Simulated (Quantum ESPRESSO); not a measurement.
# Energy-loss spectra of MgTe at finite momentum

What would EELS show for MgTe at finite q?

Calculated with Quantum ESPRESSO 7.5; DFT, PBE, plane waves with norm-conserving potentials (PseudoDojo), scalar-relativistic, Liouville-Lanczos linear response at finite momentum transfer.

This is a report of a sequence of runs, with most program output left out.

### 1. Set-up

Symmetry: F-43m, No. 216, cubic system. Conventional cell: a = 6.464 Å, b = 6.464 Å, c = 6.464 Å, α = 90.00°, β = 90.00°, γ = 90.00°. Nearest to Te lie 4 Mg at 2.80 Å. Nearest to Mg lie 4 Te at 2.80 Å. Farther neighbours and most contacts between anions are not listed.

### 2. Ground state

First the ground state: is it a metal or has it a gap?

This step: DFT, PBE, plane waves with norm-conserving potentials (PseudoDojo), scalar-relativistic, ground state (Quantum ESPRESSO 7.5).

scf.in reads:

```
&control
  calculation = 'scf'
  prefix = 'x'
  outdir = './tmp'
  pseudo_dir = './'
  verbosity = 'high'
/
&system
  ibrav = 0
  nat = 2
  ntyp = 2
  ecutwfc = 90
  occupations = 'smearing'
  smearing = 'fd'
  degauss = 0.003675
  nbnd = 17
/
&electrons
  conv_thr = 1e-09
  electron_maxstep = 100
/
ATOMIC_SPECIES
  Te 1.0 Te.upf
  Mg 1.0 Mg.upf
CELL_PARAMETERS angstrom
  0.000000000000 3.231998823900 3.231998823900
  3.231998823900 0.000000000000 3.231998823900
  3.231998823900 3.231998823900 0.000000000000
ATOMIC_POSITIONS crystal
  Te 0.250000000000 0.250000000000 0.250000000000
  Mg 0.000000000000 0.000000000000 0.000000000000
K_POINTS automatic
  6 6 6 0 0 0
```

Launch:

```bash
> mpirun -n 4 pw.x -nk 4 -in scf.in
```

It took 8.1 s on 4 MPI ranks of Arm Neoverse V2, shared host; peak memory 0.1 GiB.

Numbers from this step:

* total energy: -328.6 Ry
* gap on the k-mesh: 2.407 eV
* direct gap on the mesh: 2.407 eV

There is a gap, 2.41 eV on this mesh (points off the mesh can give less).

### 3. Ground state with the final occupations

The ground state once more, with the occupations that the first run showed to fit.

Changes to scf.in since step 2:

```diff
@@ -12,6 +12,3 @@
   ecutwfc = 90
-  occupations = 'smearing'
-  smearing = 'fd'
-  degauss = 0.003675
-  nbnd = 17
+  occupations = 'fixed'
 /
```

Launch:

```bash
> mpirun -n 4 pw.x -nk 4 -in scf.in
```

The job ended after 6.7 s (4 MPI ranks; peak memory 0.1 GiB; 26 s of CPU time).

### 4. Loss function, TDDFT

At finite momentum transfer the loss function −Im 1/ε shows plasmons and single-particle transitions.

This step: DFT, PBE, plane waves with norm-conserving potentials (PseudoDojo), scalar-relativistic, Liouville-Lanczos linear response at finite momentum transfer (Quantum ESPRESSO 7.5).

eels.in reads:

```
&lr_input
  prefix = 'x'
  outdir = './tmp'
  restart = .false.
/
&lr_control
  calculator = 'lanczos'
  itermax = 300
  q1 = 0.21824
  q2 = 0.0
  q3 = 0.0
  approximation = 'TDDFT'
  pseudo_hermitian = .true.
/
```

spectrum.in reads:

```
&lr_input
  prefix = 'x'
  outdir = './tmp'
  eels = .true.
  itermax0 = 300
  itermax = 20000
  extrapolation = 'osc'
  epsil = 0.02205
  units = 1
  start = 0.0
  end = 40
  increment = 0.08
/
```

Launch:

```bash
> mpirun -n 4 turbo_eels.x -nk 4 -in eels.in
> turbo_spectrum.x -in spectrum.in
```

It took 8.3 min on 4 MPI ranks; peak memory 0.38 GiB; 33 min of CPU time.

Numbers from this step:

- f-sum rule violated by: 73.19 %
- centre of weight of the strongest loss peak in the window: 13.93 eV

|q| = 0.30 Å⁻¹. The momentum lies along (1.00, 0.00, 0.00); sum at mesh points, not converged in k. Loss function −Im 1/ε(q,E), q = 0.30 Å⁻¹ against energy loss; read off at these points:

energy loss (eV), loss function −Im 1/ε(q,E), q = 0.30 Å⁻¹ and a bar:
```
      0.0       0.00 
      1.0       0.00 
      2.0       0.01 
      3.0       0.01 
      4.0       0.01 
      5.0       0.02 
      6.0       0.07 #
      7.0       0.17 ##
      8.0       0.28 ####
      9.0       0.42 ######
     10.0       0.64 #########
     11.0       0.98 ##############
     12.0       1.45 ####################
     13.0       1.96 ###########################
     13.8       2.16 ##############################
     14.0       2.15 ##############################
     15.0       1.85 ##########################
     16.0       1.38 ###################
     17.0       0.99 ##############
     18.0       0.70 ##########
     19.0       0.51 #######
     20.0       0.36 #####
     21.0       0.26 ####
     22.0       0.18 ###
     23.0       0.13 ##
     24.0       0.09 #
     25.0       0.06 #
     26.0       0.05 #
     27.0       0.04 #
     28.0       0.03 
     29.0       0.03 
     30.0       0.02 
     31.0       0.02 
     32.0       0.02 
     33.0       0.02 
     34.0       0.02 
     35.0       0.02 
     36.0       0.02 
     37.0       0.03 
     38.0       0.03 
     39.0       0.03 
     40.0       0.04 #
```

The loss function −Im 1/ε(q,E), q = 0.30 Å⁻¹ has its highest peak at 13.8 eV.

### 5. Loss function, RPA

Changes to eels.in since step 4:

```diff
@@ -11,3 +11,3 @@
   q3 = 0.0
-  approximation = 'TDDFT'
+  approximation = 'RPA_with_CLFE'
   pseudo_hermitian = .true.
```

spectrum.in is that of step 4.

Elapsed: 8.2 min, on 4 MPI ranks; peak memory 0.37 GiB; 33 min of CPU time.

This step gave:

- f-sum rule violated by: 73.12 %
- centre of weight of the strongest loss peak in the window: 14.00 eV

|q| = 0.30 Å⁻¹. The momentum lies along (1.00, 0.00, 0.00); sum at mesh points, not converged in k. Table of loss function −Im 1/ε(q,E), q = 0.30 Å⁻¹ by energy loss; read off at these points:

energy loss (eV), loss function −Im 1/ε(q,E), q = 0.30 Å⁻¹ and a bar:
```
        0       0.00 
        2       0.01 
        4       0.01 
        6       0.05 #
        8       0.29 #####
       10       0.66 ###########
       12       1.33 #####################
       14       1.86 ##############################
       16       1.32 #####################
       18       0.75 ############
       20       0.43 #######
       22       0.24 ####
       24       0.13 ##
       26       0.07 #
       28       0.04 #
       30       0.03 #
       32       0.03 
       34       0.03 
       36       0.03 
       38       0.03 #
       40       0.04 #
```

The centre of weight of the strongest loss peak goes from 13.9 to 14.0 eV, at about the same cost.

### 6. Outcome

| Quantity | Value |
| --- | --- |
| centre of weight of the strongest loss peak in the window (loss function, TDDFT, q = 0.30 per Å) | 13.9 eV |
| centre of weight of the strongest loss peak in the window (loss function, RPA, q = 0.30 per Å) | 14.0 eV |

What this shows: The centre of weight of the loss peak changes by under 1 % in “loss function, RPA”. At q = 0.30 Å⁻¹ the loss function has distinct maxima near 13.9 eV. Heights and fine structure depend on the k-mesh and the broadening typed, and on the length of the Lanczos chain. Spin-orbit coupling is left out although heavy atoms are present. The window ends at 40 eV, and stronger loss can lie above it. Excitons are missing, and the PBE gap shifts the onset of loss.

[Machine, clock, banner and «Message from routine» lines are left out of the logs.]

[Logs are printed without paths, hosts, clocks, repeated set-up lines and the standing remarks that a program may print on its own settings, such as how far it seeks lower states.]

[Hosts, paths, dates, database ids (printed as entryN), source tags and the programs' standing remarks are cut or masked in the printed files.]
